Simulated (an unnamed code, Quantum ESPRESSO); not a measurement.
## BP (P6_3mc): third-order response

Wanted: vibrational spectra of BP (P6_3mc) from linear and non-linear response.

Main program and level: Quantum ESPRESSO 8.0 development, patched; DFT LDA, scalar-relativistic, plane waves, PseudoDojo norm-conserving pseudopotentials.

This is a report of a sequence of runs, with most program output left out.

## (1) The structure

It takes space group P6_3mc (No. 186, hexagonal). The conventional cell has a = 3.188 Å, b = 3.188 Å, c = 5.290 Å, α = 90.00°, β = 90.00°, γ = 120.00°. Nearest to B lie 4 P at 1.96 to 1.98 Å. Nearest to P lie 4 B at 1.96 to 1.98 Å. Farther neighbours are not listed.

As a file:

```
CELL_PARAMETERS angstrom
3.18832 0.00000 0.00000
-1.59416 2.76116 0.00000
0.00000 0.00000 5.29007
ATOMIC_POSITIONS crystal
B 0.66667 0.33333 0.50041
B 0.33333 0.66667 0.00041
P 0.66667 0.33333 0.87459
P 0.33333 0.66667 0.37459
```

## (2) A probe with smearing

A cheap run with smearing and empty bands tells whether the crystal has a gap, which decides between fixed occupations and smearing later on.

Contents of probe.in:

```
&CONTROL
  calculation = 'scf'
  prefix      = 'x'
  outdir      = './tmp'
  pseudo_dir  = './pseudo'
  tprnfor     = .true.
  tstress     = .true.
  verbosity   = 'high'
/
&SYSTEM
  ibrav       = 4
  celldm(1)   = 6.02504336
  celldm(3)   = 1.65920634
  nat         = 4
  ntyp        = 2
  ecutwfc     = 68.0
  occupations = 'smearing'
  smearing    = 'gaussian'
  degauss     = 0.01
/
&ELECTRONS
  conv_thr         = 1.0d-07
  mixing_beta      = 0.7
  electron_maxstep = 100
/
ATOMIC_SPECIES
 B      10.8100  B.upf
 P      30.9738  P.upf
ATOMIC_POSITIONS crystal
 B      0.666666670   0.333333330   0.500407340
 B      0.333333330   0.666666670   0.000407340
 P      0.666666670   0.333333330   0.874592660
 P      0.333333330   0.666666670   0.374592660
K_POINTS automatic
 6 6 4 0 0 0
```

Command:

```
OMP_NUM_THREADS=1 mpirun -n 8 pw.x -nk 8 -in probe.in > probe.out
```

Numbers from this step:

| Quantity | Value |
| --- | --- |
| volume per atom | 11.64 Å³ |
| pressure | -5.100 GPa |
| gap on the k-mesh | 0.9253 eV |

A gap of 0.93 eV opens on this mesh, so the crystal is taken as an insulator; the start stands at -5.1 GPa.

## (3) Relaxing the cell and atoms

The harmonic expansion starts where the forces on the atoms vanish, and stress shifts the frequencies, so cell and atoms are relaxed with tight thresholds.

Contents of relax.in:

```
&CONTROL
  calculation   = 'vc-relax'
  prefix        = 'x'
  outdir        = './tmp'
  pseudo_dir    = './pseudo'
  tprnfor       = .true.
  tstress       = .true.
  forc_conv_thr = 2.0d-05
  etot_conv_thr = 1.0d-07
  nstep         = 40
/
&SYSTEM
  ibrav       = 4
  celldm(1)   = 6.02504336
  celldm(3)   = 1.65920634
  nat         = 4
  ntyp        = 2
  ecutwfc     = 68.0
  occupations = 'fixed'
  nbnd        = 10
/
&ELECTRONS
  conv_thr         = 1.0d-11
  mixing_beta      = 0.7
  electron_maxstep = 100
/
&IONS
/
&CELL
  press_conv_thr = 0.2
/
ATOMIC_SPECIES
 B      10.8100  B.upf
 P      30.9738  P.upf
ATOMIC_POSITIONS crystal
 B      0.666666670   0.333333330   0.500407340
 B      0.333333330   0.666666670   0.000407340
 P      0.666666670   0.333333330   0.874592660
 P      0.333333330   0.666666670   0.374592660
K_POINTS automatic
 9 9 4 0 0 0
```

Command:

```
OMP_NUM_THREADS=1 mpirun -n 8 pw.x -nk 8 -in relax.in > relax.out
```

Relaxation path:

| step | energy less that of the first step (eV) | largest force (eV/Å) | pressure (GPa) | volume (Å³) |
| --- | --- | --- | --- | --- |
| 1 | 0.0000 | 0.0093 | -5.19 | 46.57 |
| 2 | -0.0232 | 0.0117 | -0.80 | 45.35 |
| 3 | -0.0237 | 0.0041 | 0.03 | 45.13 |
| 4 | -0.0237 | 0.0018 | 0.00 | 45.14 |
| 5 | -0.0237 | 0.0002 | 0.00 | 45.14 |
| 6 | -0.0223 | 0.0002 | -0.03 | 45.14 |

| conventional cell, symmetrised | before | after | change |
| --- | --- | --- | --- |
| a (Å) | 3.188 | 3.155 | -1.0 % |
| b (Å) | 3.188 | 3.155 | -1.0 % |
| c (Å) | 5.290 | 5.236 | -1.0 % |
| volume (Å³/atom) | 11.64 | 11.29 | -3.1 % |

Final coordinates:

```xyz
4
Lattice="3.1553 0.0000 0.0000 -1.5777 2.7326 0.0000 0.0000 0.0000 5.2355" Properties=species:S:1:pos:R:3 pbc="T T T"
B     1.5777    0.9109    2.6201
B     0.0000    1.8217    0.0024
P     1.5777    0.9109    4.5787
P     0.0000    1.8217    1.9610
```

The last row of the table of steps is pw.x's closing run on a basis chosen anew for the final cell, so its energy can jump.

This step gave:

| Item | Value |
| --- | --- |
| volume per atom | 11.29 Å³ |
| pressure | -0.03133 GPa |
| gap on the k-mesh | 0.7937 eV |

The volume changes by -3.1 % from the cell with which this run began.

## (4) Self-consistent run for the response

Perturbation theory inherits every error of the wavefunctions, so the threshold is set near the limit of the arithmetic. With a gap, occupations are fixed, which also allows the response to an electric field.

Contents of scf.in:

```
&CONTROL
  calculation = 'scf'
  prefix      = 'x'
  outdir      = './tmp'
  pseudo_dir  = './pseudo'
  tprnfor     = .true.
  tstress     = .true.
/
&SYSTEM
  ibrav       = 4
  celldm(1)   = 5.96271961
  celldm(3)   = 1.65926465
  nat         = 4
  ntyp        = 2
  ecutwfc     = 68.0
  occupations = 'fixed'
  nbnd        = 10
/
&ELECTRONS
  conv_thr         = 1.0d-12
  mixing_beta      = 0.7
  electron_maxstep = 100
/
ATOMIC_SPECIES
 B      10.8100  B.upf
 P      30.9738  P.upf
ATOMIC_POSITIONS crystal
 B      0.666666667   0.333333333   0.500450356
 B      0.333333333   0.666666667   0.000450356
 P      0.666666667   0.333333333   0.874549644
 P      0.333333333   0.666666667   0.374549644
K_POINTS automatic
 9 9 4 0 0 0
```

Command:

```
OMP_NUM_THREADS=1 mpirun -n 8 pw.x -nk 8 -in scf.in > scf.out
```

The cell stands at -0.031 GPa, close enough for phonons.

## (5) Linear response at Γ

At q = 0 one unit cell holds all displacements; symmetry groups them into irreducible representations that are solved one by one. The response to a field gives ε∞ and the Born charges, which polar modes need. Third-order response adds the Raman tensors.

Contents of ph.in:

```
phonons
&INPUTPH
  prefix = 'x'
  outdir = './tmp'
  fildyn = 'g.dyn'
  tr2_ph = 1.0d-18
  epsil  = .true.
  lraman = .true.
  elop   = .true.
/
0.000000000 0.000000000 0.000000000
```

Command:

```
OMP_NUM_THREADS=1 mpirun -n 8 ph.x -nk 8 -in ph.in > ph.out
```

Numbers from this step:

| Quantity | Value |
| --- | --- |
| miss of the charge sum rule | 0.06902 e |
| largest acoustic frequency at the zone centre before the sum rule | -0.42 cm⁻¹ |
| highest optical zone-centre mode (no LO-TO term) | 818.8 cm⁻¹ |
| lowest optical zone-centre mode | 213.8 cm⁻¹ |
| mean high-frequency dielectric constant | 9.187 |
| largest Born charge in size (third of the trace) | 0.6767 e |

Born charge (rows field, columns displacement), before the sum rule (e), principal values of the symmetric part by kind of site:

| atom | atoms with these values | low | middle | high | mean |
| --- | --- | --- | --- | --- | --- |
| B1 | 2 | -0.6828 | -0.6828 | -0.6645 | -0.6767 |
| P3 | 2 | 0.6483 | 0.6483 | 0.6831 | 0.6599 |

In full for B1:

```
-0.6828  0.0000  0.0000
 0.0000 -0.6828  0.0000
 0.0000  0.0000 -0.6645
```

High-frequency dielectric tensor:

```
9.11 0.00 0.00
0.00 9.11 0.00
0.00 0.00 9.35
```

The acoustic modes at Γ come out as far as 0.4 cm⁻¹ from zero, where they should vanish, a small numerical error; the Born charges miss their sum rule by 0.069 e, too much: mesh or cutoff is short for the field response.

## (6) Modes with the sum rule

A rigid shift of the crystal must cost nothing, but grids and finite bases break this; the acoustic sum rule is imposed before the matrix is diagonalised again. With Born charges the intensities follow, and the static dielectric tensor.

Contents of dynmat.in:

```
&INPUT
  fildyn = 'g.dyn'
  asr    = 'crystal'
  fileig = 'dynmat.eig'
  lperm  = .true.
/
```

Command:

```
dynmat.x -in dynmat.in > dynmat.out
```

Read from the output:

```
mean static dielectric constant : 9.369
```

Unit eigenvectors of the mass-weighted matrix after the sum rule; no LO-TO term. The modes at Γ (shares of kinetic energy by element, %):

| mode | frequency (cm⁻¹) | symmetry | B % | P % |
| --- | --- | --- | --- | --- |
| 1 | 0.0 | acoustic | 26 | 74 |
| 2 | 0.0 | acoustic | 26 | 74 |
| 3 | 0.0 | acoustic | 26 | 74 |
| 4 | 213.8 | E2 | 24 | 76 |
| 5 | 213.8 | E2 | 24 | 76 |
| 6 | 520.2 | B1 | 0 | 100 |
| 7 | 776.0 | B1 | 100 | 0 |
| 8 | 781.0 | E2 | 76 | 24 |
| 9 | 781.0 | E2 | 76 | 24 |
| 10 | 808.4 | A1 | 74 | 26 |
| 11 | 818.8 | E1 | 74 | 26 |
| 12 | 818.8 | E1 | 74 | 26 |

Displacements in mode 5 (213.8 cm⁻¹), the largest set to 1:
```
B1   0.04 -0.94  0.00
B2  -0.04  0.94  0.00
P3  -0.05  1.00  0.00
P4   0.05 -1.00  0.00
```

Displacements in mode 7 (776.0 cm⁻¹), the largest set to 1:
```
B1   0.00  0.00  1.00
B2   0.00  0.00 -1.00
P3   0.00  0.00  0.02
P4   0.00  0.00 -0.02
```

Degenerate modes summed, no LO-TO term. Lines of the infrared spectrum (strongest = 100):

| position (cm⁻¹) | lines merged | label | IR intensity, relative |
| --- | --- | --- | --- |
| 214 | 2 | E2 | 0.0 |
| 520 | 1 | B1 | 0.0 |
| 776 | 1 | B1 | 0.0 |
| 781 | 2 | E2 | 0.0 |
| 808 | 1 | A1 | 51 |
| 819 | 2 | E1 | 100 |

Degenerate modes summed. Raman lines, with heights relative to the strongest:

| position (cm⁻¹) | lines merged | label | Raman activity, relative |
| --- | --- | --- | --- |
| 214 | 2 | E2 | 0.5 |
| 520 | 1 | B1 | 0.0 |
| 776 | 1 | B1 | 0.0 |
| 781 | 2 | E2 | 36 |
| 808 | 1 | A1 | 100 |
| 819 | 2 | E1 | 25 |

Static dielectric tensor (ions relaxed, fixed cell):

```
9.29 0.00 0.00
0.00 9.29 0.00
0.00 0.00 9.54
```

The rule moves no optical mode by more than 0.1 cm⁻¹.

## (7) Sum rules set otherwise (asr simple)

The rule can be imposed in more than one way; the choices should agree where the raw error is small.

Contents of dynmat.in:

```
&INPUT
  fildyn = 'g.dyn'
  asr    = 'simple'
  fileig = 'dynmat.eig'
  lperm  = .true.
/
```

Command:

```
dynmat.x -in dynmat.in > dynmat.out
```

Zone-centre frequencies as printed; negative means imaginary. Modes:

| mode | frequency (cm⁻¹) |
| --- | --- |
| 1 | 0 |
| 2 | 0 |
| 3 | 0 |
| 4 | 213.8 |
| 5 | 213.8 |
| 6 | 520.1 |
| 7 | 776 |
| 8 | 781 |
| 9 | 781 |
| 10 | 808.5 |
| 11 | 818.8 |
| 12 | 818.8 |

Against the first rule no mode moves by more than 0.1 cm⁻¹.

## (8) Sum rules set otherwise: a sum rule for molecules or wires on a crystal

This rule also removes rotations, which suits wires and not a crystal; it is tried to see the harm.

Contents of dynmat.in:

```
&INPUT
  fildyn = 'g.dyn'
  asr    = 'one-dim'
  fileig = 'dynmat.eig'
  lperm  = .true.
/
```

Command:

```
dynmat.x -in dynmat.in > dynmat.out
```

The run ended normally, but on settings that are not sound.

The fault: a sum rule for molecules or wires on a crystal; 1 optical mode is projected out to zero frequency, as if it were a rotation.

For a crystal the rule has to be 'simple' or 'crystal'.

Zone-centre frequencies as printed; negative means imaginary. Modes:

| mode | frequency (cm⁻¹) |
| --- | --- |
| 1 | 0 |
| 2 | 0 |
| 3 | 0 |
| 4 | 0 |
| 5 | 217.7 |
| 6 | 499 |
| 7 | 520.1 |
| 8 | 776 |
| 9 | 789.3 |
| 10 | 808.5 |
| 11 | 818.4 |
| 12 | 818.8 |

## (9) The LO-TO splitting (1 0 0)

A longitudinal polar mode sets up a macroscopic field that stiffens it; the term hangs on the direction from which q goes to zero.

Contents of dynmat.in:

```
&INPUT
  fildyn = 'g.dyn'
  asr    = 'crystal'
  fileig = 'dynmat.eig'
  q(1)   = 1.0
  q(2)   = 0.0
  q(3)   = 0.0
/
```

Command:

```
dynmat.x -in dynmat.in > dynmat.out
```

Read from the output:

```yaml
highest_mode_moved_by_the_lo_to_term: 826.8 cm⁻¹
```

Zone-centre frequencies as printed; negative means imaginary. Modes:

| mode | frequency (cm⁻¹) |
| --- | --- |
| 1 | 0 |
| 2 | 0 |
| 3 | 0 |
| 4 | 213.8 |
| 5 | 213.8 |
| 6 | 520.1 |
| 7 | 776 |
| 8 | 781 |
| 9 | 781 |
| 10 | 808.5 |
| 11 | 818.8 |
| 12 | 826.8 |

The field moves one mode, from 819 to 827 cm⁻¹; the others stay.

## (10) The LO-TO splitting (0 0 1)

Contents of dynmat.in:

```
&INPUT
  fildyn = 'g.dyn'
  asr    = 'crystal'
  fileig = 'dynmat.eig'
  q(1)   = 0.0
  q(2)   = 0.0
  q(3)   = 1.0
/
```

Command:

```
dynmat.x -in dynmat.in > dynmat.out
```

Read from the output:

```yaml
highest_mode_moved_by_the_lo_to_term: 816.6 cm⁻¹
```

Zone-centre frequencies as printed; negative means imaginary. Modes:

| mode | frequency (cm⁻¹) |
| --- | --- |
| 1 | 0 |
| 2 | 0 |
| 3 | 0 |
| 4 | 213.8 |
| 5 | 213.8 |
| 6 | 520.1 |
| 7 | 776 |
| 8 | 781 |
| 9 | 781 |
| 10 | 816.6 |
| 11 | 818.8 |
| 12 | 818.8 |

The field moves one mode, from 808 to 817 cm⁻¹; the others stay.

## (11) The LO-TO splitting (1 1 1)

Contents of dynmat.in:

```
&INPUT
  fildyn = 'g.dyn'
  asr    = 'crystal'
  fileig = 'dynmat.eig'
  q(1)   = 1.0
  q(2)   = 1.0
  q(3)   = 1.0
/
```

Command:

```
dynmat.x -in dynmat.in > dynmat.out
```

Read from the output:

```yaml
highest_mode_moved_by_the_lo_to_term: 825.1 cm⁻¹
```

Zone-centre frequencies as printed; negative means imaginary. Modes:

| mode | frequency (cm⁻¹) |
| --- | --- |
| 1 | 0 |
| 2 | 0 |
| 3 | 0 |
| 4 | 213.8 |
| 5 | 213.8 |
| 6 | 520.1 |
| 7 | 776 |
| 8 | 781 |
| 9 | 781 |
| 10 | 810.1 |
| 11 | 818.8 |
| 12 | 825.1 |

The field moves 2 modes; the highest of them now lies at 825 cm⁻¹, where the highest that moved away lay at 819.

## (12) The same in the unnamed code

A second program on the same cell, potentials, cutoff and meshes tests the implementation of the phonon response, not its convergence. Its field response is summed in its own way. Its k mesh is centred on Γ.

This step: DFT LDA, scalar-relativistic, plane waves, PseudoDojo norm-conserving pseudopotentials (unnamed code).

Contents of input.yaml:

```yaml
crystal:
  lattice:
    - [3.1553353314, 0.0, 0.0]
    - [-1.5776676665, 2.732600554, 0.0]
    - [0.0, 0.0, 5.2355363882]
  atoms:
    - { symbol: B, position: [0.6666666667, 0.3333333333, 0.5004503561] }
    - { symbol: B, position: [0.3333333333, 0.6666666667, 0.0004503561] }
    - { symbol: P, position: [0.6666666667, 0.3333333333, 0.8745496439] }
    - { symbol: P, position: [0.3333333333, 0.6666666667, 0.3745496439] }
kpoints:
  mp_grid: { grid: [9, 9, 4] }
hamiltonian:
  xc: lda
  pseudopotentials: { kind: nc, accuracy: standard }
scf:
  occupations: { method: fixed }
output:
  eigenvalues: true
basis:
  ecutwfc: 925.187
phonons:
  method: dfpt
  dielectric: true
  rigid_motions: translations
  raman: true
```

Command:

```
dft run input.yaml --threads 8 --pin off --max-ram 16384MiB --backend cpu --events-out ev --progress --plain --runs-dir out
```

Elapsed: 68 s, on 8 threads; peak memory 1.7 GiB; 8.6 min of CPU time.

Read from the output:

```yaml
sum_rule_residual_before_enforcement: 1.41e-4 eV/Å²
miss_of_the_charge_sum_rule: 0.06884 e
estimated_error_of_the_dielectric_tensor: 0.1334
estimated_error_of_the_born_charges: 0.03133 e
mean_high_frequency_dielectric_constant: 9.139
largest_born_charge_in_size_third_of_the_trace: 0.6686 e
mean_static_dielectric_constant: 9.322
highest_mode_moved_by_the_lo_to_term: 827.0 cm⁻¹
```

Transverse modes. Lines of the infrared spectrum (strongest = 100):

| position (cm⁻¹) | label | IR intensity ((D/Å)²/amu), degenerate modes summed, relative |
| --- | --- | --- |
| 214 | E2 | 0.0 |
| 520 | B1 | 0.0 |
| 776 | B1 | 0.0 |
| 781 | E2 | 0.0 |
| 808 | A1 | 51 |
| 819 | E1 | 100 |

Activity x (w_L - w)^4 (n + 1)/w, 532 nm, 300 K. Lines of the Raman spectrum (strongest = 100):

| position (cm⁻¹) | label | Stokes intensity, strongest 100 |
| --- | --- | --- |
| 214 | E2 | 3.9 |
| 520 | B1 | 0.0 |
| 776 | B1 | 0.0 |
| 781 | E2 | 38 |
| 808 | A1 | 100 |
| 819 | E1 | 25 |

The log warns that the force constants on this k mesh are to be taken as unconverged.

## (13) Side by side: QE PseudoDojo and the unnamed code, PseudoDojo

Numbers from this step:

| Quantity | Value |
| --- | --- |
| root-mean-square difference | 0 cm⁻¹ |
| largest difference | 0.01 cm⁻¹ |

Frequencies side by side, by row:

| q (reciprocal lattice) | mode | QE PseudoDojo (cm⁻¹) | unnamed code, PseudoDojo (cm⁻¹) |
| --- | --- | --- | --- |
| 0 0 0 | 1 | 0 | 0 |
| 0 0 0 | 2 | 0 | 0 |
| 0 0 0 | 3 | 0 | 0 |
| 0 0 0 | 4 | 213.8 | 213.8 |
| 0 0 0 | 5 | 213.8 | 213.8 |
| 0 0 0 | 6 | 520.1 | 520.1 |
| 0 0 0 | 7 | 776 | 776 |
| 0 0 0 | 8 | 781 | 781 |
| 0 0 0 | 9 | 781 | 781 |
| 0 0 0 | 10 | 808.5 | 808.5 |
| 0 0 0 | 11 | 818.8 | 818.8 |
| 0 0 0 | 12 | 818.8 | 818.8 |

The two runs side by side. Further quantities:

| quantity | QE PseudoDojo | unnamed code, PseudoDojo |
| --- | --- | --- |
| mean ε∞ | 9.187 | 9.139 |
| largest Born charge in size (e; the first before, the second after the charge sum rule) | 0.677 | 0.669 |
| summed IR intensity ((D/Å)²/amu) | 7.716 | 7.723 |
| summed Raman activity (Å⁴/amu) | 908.6 | 933.4 |

At the zone centre the largest difference (acoustic modes at Γ apart) is 0.001 % of the highest mode; the summed Raman activity differs by 2.7 %.

## (14) Results

- space group after relaxation: P6_3mc
- volume per atom: 11.3 Å³
- gap on the k-mesh: 0.794 eV
- highest optical zone-centre mode (no LO-TO term): 818.8 cm⁻¹
- lowest optical zone-centre mode: 213.8 cm⁻¹
- highest mode moved by the LO-TO term (probably not converged in the k mesh): 826.8 cm⁻¹
- mean high-frequency dielectric constant (probably not converged in the k mesh): 9.19
- largest Born charge in size (third of the trace) (probably not converged in the k mesh): 0.677 e
- mean static dielectric constant (probably not converged in the k mesh): 9.37
- imaginary optical modes at the zone centre (no q mesh in this session): none
- largest difference from the unnamed code, PseudoDojo: 0.01 cm⁻¹

**Reading.** The largest Raman activity of BP (P6_3mc) lies at 808 cm⁻¹ and the strongest infrared line at 819 cm⁻¹ (transverse modes). At the LDA level the optical modes of BP (P6_3mc) at the zone centre (no LO-TO term) run from 214 to 819 cm⁻¹. Along the directions run, the highest mode that the macroscopic field moves lies at 827 cm⁻¹. Lattice motion raises the mean dielectric constant from 9.187 to 9.369. The Born charges miss their sum rule by 0.069 e, a sign that the k mesh or the cutoff is short for the field response. The Raman intensities rest on static tensors of the transverse modes; green light lies near or above this gap, where resonance changes them. ε∞, the Born charges and what follows from them are probably not converged in the k mesh. Of the 9 optical modes, 4 are Raman active alone, 2 are silent and 3 are both infrared and Raman active. QE PseudoDojo and the unnamed code, PseudoDojo agree to 0.01 cm⁻¹ (0.001 % of the highest mode compared) on all solved modes but the acoustic ones at Γ, without the LO-TO term. These are harmonic frequencies at zero temperature: anharmonic shifts and linewidths and thermal expansion are left out. The relaxation ran at 68 Ry, under the 76 Ry recommended for these files; the stress of so short a basis can leave the cell about one per cent too small. The unnamed code warns that the cutoff lies 11 % under the one recommended for these files; agreement at one cutoff is not convergence. The unnamed code's log warns that force constants on this k mesh are to be taken as unconverged, an error that the frequencies of both programs share. The build is a development version in which the Raman tensors of release 7.5 are mended; dynmat.x leaves out the electro-optic term of LO lines. The structure comes from a database and need not be the phase that is stable at ambient conditions.

[Host names and launcher messages were left out of these logs when they were recorded.]

[Logs are printed without paths, hosts, clocks, repeated set-up lines and the standing remarks that a program may print on its own settings, such as how far it seeks lower states.]

[Hosts, paths, dates, database ids (printed as entryN), source tags and the programs' standing remarks are cut or masked in the printed files.]
